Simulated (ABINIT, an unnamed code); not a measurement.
**A GW run on ZnGa2S4 (P-42m) in ABINIT, with inputs changed**

What do changed inputs do to GW on ZnGa2S4 (P-42m)?

Calculated with ABINIT 10.8.3; LDA and many-body steps on it, plane waves.

### Step 1. Starting point

It takes space group P-42m (No. 111, tetragonal). The conventional cell has a = 5.195 Å, b = 5.195 Å, c = 5.369 Å, α = 90.00°, β = 90.00°, γ = 90.00°. Nearest to Zn lie 4 S at 2.33 Å. Nearest to Ga lie 4 S at 2.29 Å. Nearest to S lie 2 Ga at 2.29 Å and 1 Zn at 2.33 Å. Farther neighbours and most contacts between anions are not listed.

The cell and positions are those that the Materials Project relaxed with its own functionals (PBE, PBE+U or r2SCAN), kept fixed.

### Step 2. Screening, 2×2×2 mesh, 177 bands, screening to 141.5 eV

This step: ABINIT 10.8.3; RPA screening on LDA, plane waves, norm-conserving pseudopotentials.

The RPA dielectric matrix is built and inverted for each q.

File run.abi:

```
acell 3*1.0 Angstrom
rprim 
  5.194523920000 0.000000000000 0.000000000000
  0.000000000000 5.194523920000 0.000000000000
  0.000000000000 0.000000000000 5.368694140000
ntypat 3
znucl 30 31 16
natom 7
typat 1 2 2 3 3 3 3
xred 
  0.000000000000 0.000000000000 0.000000000000
  0.000000000000 0.500000000000 0.500000000000
  0.500000000000 0.000000000000 0.500000000000
  0.737674620000 0.737674620000 0.244756070000
  0.262325380000 0.262325380000 0.244756070000
  0.262325380000 0.737674620000 0.755243930000
  0.737674620000 0.262325380000 0.755243930000
pp_dirpath "pseudos"
pseudos "Zn.upf, Ga.upf, S.upf"
ecut 45
ngkpt 2 2 2
nshiftk 1
shiftk 0 0 0
kptopt 1
chksymbreak 0
istwfk *1
occopt 1
irdwfk 1
optdriver 3
nband 177
ecuteps 5.2
inclvkb 2
awtr 1
symchi 1
indata_prefix "in"
outdata_prefix "out"
tmpdata_prefix "tmp"
```

The run is started by

```bash
OMP_NUM_THREADS=1 mpirun -n 4 abinit run.abi > log
```

The program printed:

```text
.Version 10.8.3 of ABINIT. v10.8.2 released Aug 2026.

 Symmetries : space group P-4 2 m (#111); Bravais tP (primitive tetrag.)
[... echo of the input left out ...]
== DATASET  1 ==================================================================
-   mpi_nproc: 4, omp_nthreads: 1 (-1 if OMP is not activated)

--- !DatasetInfo
iteration_state: {dtset: 1, }
dimensions: {natom: 7, nkpt: 6, mband: 177, nsppol: 1, nspinor: 1, nspden: 1, mpw: 14128, }
cutoff_energies: {ecut:  45.0, pawecutdg:  -1.0, }
electrons: {nelect:   8.60000000E+01, charge:   0.00000000E+00, occopt:   1.00000000E+00, tsmear:   1.00000000E-02, }

 SCREENING: Calculation of the susceptibility and dielectric matrices

 Based on a program developped by R.W. Godby, V. Olevano, G. Onida, and L. Reining.
 Incorporated in ABINIT by V. Olevano, G.-M. Rignanese, and M. Torrent.
.Using double precision arithmetic ; gwpc =  8

[... cell and pseudopotentials left out ...]
--------------------------------------------------------------------------------

 ==== K-mesh for the wavefunctions ====
 Number of points in the irreducible wedge :     6
[... list of points left out ...]
 Together with  8 symmetry operations and time-reversal symmetry
 yields     8 points in the full Brillouin Zone.

 ==== Q-mesh for the screening function ====
 Number of points in the irreducible wedge :     6
[... list of points left out ...]
 Together with  8 symmetry operations and time-reversal symmetry
 yields     8 points in the full Brillouin Zone.

 setmesh: FFT mesh size selected  =    40x   40x   45
          total number of points  =        72000

 vcoul_init : cutoff-mode = AUXILIARY_FUNCTION
 q-points for optical limit:   1
     1)      0.000010    0.000020    0.000030

- screening: taking advantage of time-reversal symmetry
- Maximum band index for partially occupied states nbvw = 43
- Remaining bands to be divided among processors   nbcw = 134
- Number of bands treated by each node ~33

 Number of electrons calculated from density =   86.0000; Expected =   86.0000
 average of density, n =  0.087971
 r_s =    1.3948
 omega_plasma =   28.6106 [eV]

 calculating chi0 at frequencies [eV] :
  1    0.000000E+00    0.000000E+00
  2    0.000000E+00    2.861057E+01

--------------------------------------------------------------------------------
  q-point number  1        q = ( 0.000000, 0.000000, 0.000000) [r.l.u.]
--------------------------------------------------------------------------------
[... chi0 elements left out ...]
 For q-point:  0.000010 0.000020 0.000030
  dielectric constant =   9.4497
  dielectric constant without local fields =  10.7560

  Average fulfillment of the sum rule on Im[epsilon] for q-point    1 :     35.73  [%]
[... wings left out ...]
  q-point number  2        q = ( 0.500000, 0.000000, 0.000000) [r.l.u.]
--------------------------------------------------------------------------------
[... chi0 elements left out ...]
  Average fulfillment of the sum rule on Im[epsilon] for q-point    2 :     38.55  [%]

 [... 4 further q-points ...]
```

Elapsed: 2.9 min, on 4 MPI ranks of Arm Neoverse V2, shared host; peak memory 3.1 GiB; 12 min of CPU time.

Numbers from this step:

```yaml
eps_infinity_with_local_fields_on_this_mesh_along_the_program_s_q_direction: 9.450
the_same_without_local_fields: 10.76
plasma_frequency: 28.61 eV
plane_waves_in_the_screening_matrix: 539
```

Local fields lower ε∞ by 12 %. On a Γ-centred mesh this coarse the value itself is usually too large, while a short band sum pulls it down.

### Step 3. Base

The self-energy is evaluated for the states that the input lists, and the levels follow from it, in one-shot runs by the linearised quasiparticle equation.

This step: G0W0 on LDA, plane waves, norm-conserving pseudopotentials.

Changes to run.abi since step 2:

```diff
@@ -28,8 +28,15 @@
 irdwfk 1
-optdriver 3
+optdriver 4
 nband 177
+gwcalctyp 0
+ecutsigx 45
+symsigma 1
+nkptgw 1
+kptgw 
+  0.0000000000 0.0000000000 0.0000000000
+bdgw 
+  42 45
 ecuteps 5.2
-inclvkb 2
-awtr 1
-symchi 1
+irdscr 1
+ppmodel 1
 indata_prefix "in"
```

The program printed:

```text
.Version 10.8.3 of ABINIT. v10.8.2 released Aug 2026.

 Symmetries : space group P-4 2 m (#111); Bravais tP (primitive tetrag.)
[... echo of the input left out ...]
== DATASET  1 ==================================================================
-   mpi_nproc: 4, omp_nthreads: 1 (-1 if OMP is not activated)

--- !DatasetInfo
iteration_state: {dtset: 1, }
dimensions: {natom: 7, nkpt: 6, mband: 177, nsppol: 1, nspinor: 1, nspden: 1, mpw: 14128, }
cutoff_energies: {ecut:  45.0, pawecutdg:  -1.0, }
electrons: {nelect:   8.60000000E+01, charge:   0.00000000E+00, occopt:   1.00000000E+00, tsmear:   1.00000000E-02, }

 SIGMA: Calculation of the GW corrections

 Based on a program developped by R.W. Godby, V. Olevano, G. Onida, and L. Reining.
 Incorporated in ABINIT by V. Olevano, G.-M. Rignanese, and M. Torrent.
.Using double precision arithmetic ; gwpc =  8

[... cell and pseudopotentials left out ...]
--------------------------------------------------------------------------------

 ==== K-mesh for the wavefunctions ====
 Number of points in the irreducible wedge :     6
[... list of points left out ...]
 Together with  8 symmetry operations and time-reversal symmetry
 yields     8 points in the full Brillouin Zone.

 ==== Q-mesh for screening function ====
 Number of points in the irreducible wedge :     6
[... list of points left out ...]
 Together with  8 symmetry operations and time-reversal symmetry
 yields     8 points in the full Brillouin Zone.

 vcoul_init : cutoff-mode = AUXILIARY_FUNCTION
 q-points for optical limit:   1
     1)      0.000010    0.000020    0.000030
 setmesh: FFT mesh size selected  =    60x   60x   64
          total number of points  =       230400

 Number of electrons calculated from density =   86.0000; Expected =   86.0000
 average of density, n =  0.087971
 r_s =    1.3948
 omega_plasma =   28.6106 [eV]

 === KS Band Gaps ===
  >>>> For spin  1
   Minimum direct gap =   1.8234 [eV], located at k-point      :   0.0000  0.0000  0.0000
   Fundamental gap    =   1.8234 [eV], Top of valence bands at :   0.0000  0.0000  0.0000
                                       Bottom of conduction at :   0.0000  0.0000  0.0000
 SIGMA fundamental parameters:
 PLASMON POLE MODEL  1
 number of plane-waves for SigmaX                14063
 number of plane-waves for SigmaC and W            539
 number of plane-waves for wavefunctions         14063
 number of bands                                   177
 number of independent spin polarizations            1
 number of spinorial components                      1
 number of k-points in IBZ                           6
 number of q-points in IBZ                           6
 number of symmetry operations                       8
 number of k-points in BZ                            8
 number of q-points in BZ                            8
 number of frequencies for dSigma/dE                 9
 frequency step for dSigma/dE [eV]                0.25
 number of omega for Sigma on real axis              0
 max omega for Sigma on real axis  [eV]           0.00
 zcut for avoiding poles [eV]                     0.10

 EPSILON^-1 parameters (SCR file):
 dimension of the eps^-1 matrix on file            539
 dimension of the eps^-1 matrix used               539
 number of plane-waves for wavefunctions         14063
 number of bands                                   177
 number of q-points in IBZ                           6
 number of frequencies                               2
 number of real frequencies                          1
 number of imag frequencies                          1

 matrix elements of self-energy operator (all in [eV])

 Perturbative Calculation

--- !SelfEnergy_ee
iteration_state: {dtset: 1, }
kpoint     : [   0.000,    0.000,    0.000, ]
spin       : 1
KS_gap     :    1.823
QP_gap     :    3.245
Delta_QP_KS:    1.422
data: !SigmaeeData |
     Band     E0 <VxcDFT>   SigX SigC(E0)      Z dSigC/dE  Sig(E)    E-E0       E
       42   3.400 -14.285 -17.205   2.333   0.780  -0.281 -14.743  -0.458   2.942
       43   3.400 -14.285 -17.205   2.333   0.780  -0.281 -14.743  -0.458   2.942
       44   5.223 -12.766  -8.089  -3.475   0.802  -0.246 -11.802   0.964   6.187
       45   6.071 -12.598  -8.014  -3.366   0.807  -0.240 -11.616   0.982   7.053

== END DATASET(S) ==============================================================
================================================================================

 -outvars: echo values of variables after computation  --------
           etotal      0.0000000000E+00
            nband         177
             nkpt           6
          spgroup         111
 [... the other variables as echoed above ...]

 Calculation completed.
```

Wall time 17 s (4 MPI ranks); peak memory 2.1 GiB.

Numbers from this step:

| Item | Value |
| --- | --- |
| G0W0 gap on the points computed | 3.245 eV |
| starting gap on the mesh | 1.823 eV |
| k of the valence top | 0, 0, 0 |
| k of the conduction bottom | 0, 0, 0 |
| Z at the valence top | 0.78 |
| Z at the conduction bottom | 0.802 |
| least direct G0W0 gap on the computed points | 3.245 eV |

The gap on the mesh goes from 1.82 eV to 3.25 eV, a correction of +1.42 eV.

### Step 4. Smaller part of the screening matrix

Changes to run.abi since step 3:

```diff
@@ -38,3 +38,3 @@
   42 45
-ecuteps 5.2
+ecuteps 1.3
 irdscr 1
```

The program printed:

```text
.Version 10.8.3 of ABINIT. v10.8.2 released Aug 2026.

 Symmetries : space group P-4 2 m (#111); Bravais tP (primitive tetrag.)
[... echo of the input left out ...]
== DATASET  1 ==================================================================
-   mpi_nproc: 4, omp_nthreads: 1 (-1 if OMP is not activated)

--- !DatasetInfo
iteration_state: {dtset: 1, }
dimensions: {natom: 7, nkpt: 6, mband: 177, nsppol: 1, nspinor: 1, nspden: 1, mpw: 14128, }
cutoff_energies: {ecut:  45.0, pawecutdg:  -1.0, }
electrons: {nelect:   8.60000000E+01, charge:   0.00000000E+00, occopt:   1.00000000E+00, tsmear:   1.00000000E-02, }

 SIGMA: Calculation of the GW corrections

 Based on a program developped by R.W. Godby, V. Olevano, G. Onida, and L. Reining.
 Incorporated in ABINIT by V. Olevano, G.-M. Rignanese, and M. Torrent.
.Using double precision arithmetic ; gwpc =  8

[... cell and pseudopotentials left out ...]
--------------------------------------------------------------------------------

 ==== K-mesh for the wavefunctions ====
 Number of points in the irreducible wedge :     6
[... list of points left out ...]
 Together with  8 symmetry operations and time-reversal symmetry
 yields     8 points in the full Brillouin Zone.

 ==== Q-mesh for screening function ====
 Number of points in the irreducible wedge :     6
[... list of points left out ...]
 Together with  8 symmetry operations and time-reversal symmetry
 yields     8 points in the full Brillouin Zone.

 vcoul_init : cutoff-mode = AUXILIARY_FUNCTION
 q-points for optical limit:   1
     1)      0.000010    0.000020    0.000030
 setmesh: FFT mesh size selected  =    60x   60x   64
          total number of points  =       230400

 Number of electrons calculated from density =   86.0000; Expected =   86.0000
[...]
number of k-points in IBZ                           6
 number of q-points in IBZ                           6
 number of symmetry operations                       8
 number of k-points in BZ                            8
 number of q-points in BZ                            8
 number of frequencies for dSigma/dE                 9
 frequency step for dSigma/dE [eV]                0.25
 number of omega for Sigma on real axis              0
 max omega for Sigma on real axis  [eV]           0.00
 zcut for avoiding poles [eV]                     0.10

 EPSILON^-1 parameters (SCR file):
 dimension of the eps^-1 matrix on file            539
 dimension of the eps^-1 matrix used                81
 number of plane-waves for wavefunctions         14063
 number of bands                                   177
 number of q-points in IBZ                           6
 number of frequencies                               2
 number of real frequencies                          1
 number of imag frequencies                          1

 matrix elements of self-energy operator (all in [eV])

 Perturbative Calculation

--- !SelfEnergy_ee
iteration_state: {dtset: 1, }
kpoint     : [   0.000,    0.000,    0.000, ]
spin       : 1
KS_gap     :    1.823
QP_gap     :    3.133
Delta_QP_KS:    1.310
data: !SigmaeeData |
     Band     E0 <VxcDFT>   SigX SigC(E0)      Z dSigC/dE  Sig(E)    E-E0       E
       42   3.400 -14.285 -17.205   2.568   0.797  -0.255 -14.565  -0.280   3.119
       43   3.400 -14.285 -17.205   2.568   0.797  -0.255 -14.565  -0.280   3.119
       44   5.223 -12.766  -8.089  -3.412   0.814  -0.228 -11.736   1.030   6.253
       45   6.071 -12.598  -8.014  -3.328   0.815  -0.227 -11.575   1.023   7.094

== END DATASET(S) ==============================================================
================================================================================

 -outvars: echo values of variables after computation  --------
           etotal      0.0000000000E+00
            nband         177
             nkpt           6
          spgroup         111
 [... the other variables as echoed above ...]

 Calculation completed.
```

The job ended after 4.8 s (4 MPI ranks; peak memory 1.1 GiB; 19 s of CPU time).

Numbers from this step:

```yaml
g0w0_gap_on_the_points_computed: 3.134 eV
starting_gap_on_the_mesh: 1.823 eV
k_of_the_valence_top: 0, 0, 0
k_of_the_conduction_bottom: 0, 0, 0
z_at_the_valence_top: 0.797
z_at_the_conduction_bottom: 0.814
least_direct_g0w0_gap_on_the_computed_points: 3.134 eV
```

### Step 5. Screening cutoff above the file's

Changes to run.abi since step 4:

```diff
@@ -38,3 +38,3 @@
   42 45
-ecuteps 1.3
+ecuteps 20.8
 irdscr 1
```

The program printed:

```text
.Version 10.8.3 of ABINIT. v10.8.2 released Aug 2026.

 Symmetries : space group P-4 2 m (#111); Bravais tP (primitive tetrag.)
[... echo of the input left out ...]
== DATASET  1 ==================================================================
-   mpi_nproc: 4, omp_nthreads: 1 (-1 if OMP is not activated)

--- !DatasetInfo
iteration_state: {dtset: 1, }
dimensions: {natom: 7, nkpt: 6, mband: 177, nsppol: 1, nspinor: 1, nspden: 1, mpw: 14128, }
cutoff_energies: {ecut:  45.0, pawecutdg:  -1.0, }
electrons: {nelect:   8.60000000E+01, charge:   0.00000000E+00, occopt:   1.00000000E+00, tsmear:   1.00000000E-02, }

 SIGMA: Calculation of the GW corrections

 Based on a program developped by R.W. Godby, V. Olevano, G. Onida, and L. Reining.
 Incorporated in ABINIT by V. Olevano, G.-M. Rignanese, and M. Torrent.
.Using double precision arithmetic ; gwpc =  8

[... cell and pseudopotentials left out ...]
--------------------------------------------------------------------------------

 ==== K-mesh for the wavefunctions ====
 Number of points in the irreducible wedge :     6
[... list of points left out ...]
 Together with  8 symmetry operations and time-reversal symmetry
 yields     8 points in the full Brillouin Zone.

 ==== Q-mesh for screening function ====
 Number of points in the irreducible wedge :     6
[... list of points left out ...]
 Together with  8 symmetry operations and time-reversal symmetry
 yields     8 points in the full Brillouin Zone.

 vcoul_init : cutoff-mode = AUXILIARY_FUNCTION
 q-points for optical limit:   1
     1)      0.000010    0.000020    0.000030
 setmesh: FFT mesh size selected  =    60x   60x   64
          total number of points  =       230400

 Number of electrons calculated from density =   86.0000; Expected =   86.0000
[...]
number of k-points in IBZ                           6
 number of q-points in IBZ                           6
 number of symmetry operations                       8
 number of k-points in BZ                            8
 number of q-points in BZ                            8
 number of frequencies for dSigma/dE                 9
 frequency step for dSigma/dE [eV]                0.25
 number of omega for Sigma on real axis              0
 max omega for Sigma on real axis  [eV]           0.00
 zcut for avoiding poles [eV]                     0.10

 EPSILON^-1 parameters (SCR file):
 dimension of the eps^-1 matrix on file            539
 dimension of the eps^-1 matrix used               539
 number of plane-waves for wavefunctions         14063
 number of bands                                   177
 number of q-points in IBZ                           6
 number of frequencies                               2
 number of real frequencies                          1
 number of imag frequencies                          1

 matrix elements of self-energy operator (all in [eV])

 Perturbative Calculation

--- !SelfEnergy_ee
iteration_state: {dtset: 1, }
kpoint     : [   0.000,    0.000,    0.000, ]
spin       : 1
KS_gap     :    1.823
QP_gap     :    3.245
Delta_QP_KS:    1.422
data: !SigmaeeData |
     Band     E0 <VxcDFT>   SigX SigC(E0)      Z dSigC/dE  Sig(E)    E-E0       E
       42   3.400 -14.285 -17.205   2.333   0.780  -0.281 -14.743  -0.458   2.942
       43   3.400 -14.285 -17.205   2.333   0.780  -0.281 -14.743  -0.458   2.942
       44   5.223 -12.766  -8.089  -3.475   0.802  -0.246 -11.802   0.964   6.187
       45   6.071 -12.598  -8.014  -3.366   0.807  -0.240 -11.616   0.982   7.053

== END DATASET(S) ==============================================================
================================================================================

 -outvars: echo values of variables after computation  --------
           etotal      0.0000000000E+00
            nband         177
             nkpt           6
          spgroup         111
 [... the other variables as echoed above ...]

 Calculation completed.
```

Elapsed: 16 s, on 4 MPI ranks; peak memory 2.1 GiB; 65 s of CPU time.

The run ended normally, though the input holds a fault or crude settings.

The fault put into this input: screening cutoff above the file's. It printed a gap of 3.25 eV, the value of the sound run: the program fell back on what its files hold, so an unchanged gap is no proof of convergence.

### Step 6. Side by side

Times are wall times on 4 MPI ranks of Arm Neoverse V2, shared host, good to a factor of about two. A run's time includes the screening step that it read.

```tsv
run	mesh	bands	screening cutoff (eV)	DFT gap (eV)	gap on the mesh (eV)	direct (eV)	ε∞ used	time
base	2×2×2	177	141.5	1.823	3.245	3.245	9.45	3.2 min
smaller part of the screening matrix	2×2×2	177	35.4	1.823	3.134	3.134	9.45	3 min
```

### Step 7. What came out

| Quantity | Value |
| --- | --- |
| base | 3.245 eV |
| smaller part of the screening matrix | 3.134 eV |
| known limits | not at the basis limit; no spin-orbit coupling; coarse k mesh |

In words: Smaller part of the screening matrix: −0.111 eV against base (keys changed: ecuteps). Bands and cutoff are finite, so the gap is not at the basis limit. The miss can reach some tenths of an eV and take either sign; the mesh is an error of its own. In the G0W0 runs levels were corrected at 1 k point alone, so a gap called «on the mesh» is the least over those, and an edge elsewhere would be missed. The 2×2×2 mesh is coarse for this cell, which bears on the long-range parts of exchange and screening. The many-body steps are scalar-relativistic: spin-orbit coupling is not in them.

[Paths, hosts, dates, memory and timing lines, banners, echoed tables and standing remarks are left out of the program output.]

[Logs are printed without paths, hosts, clocks, repeated set-up lines and the standing remarks that a program may print on its own settings, such as how far it seeks lower states.]

[Runs of the session that timed out or met a known fault of the program may be left out.]

[Hosts, paths, dates, database ids (printed as entryN), source tags and the programs' standing remarks are cut or masked in the printed files.]

[G0W0 gaps are taken among the corrected bands and points alone; a level outside them can change the order at an edge.]

[Where the unnamed code stands beside ABINIT at settings called matched, ABINIT's density can come from a denser mesh and the files from another edition; pairs whose starting gaps differed by over 0.03 eV were left out, so agreement reads better than it is.]
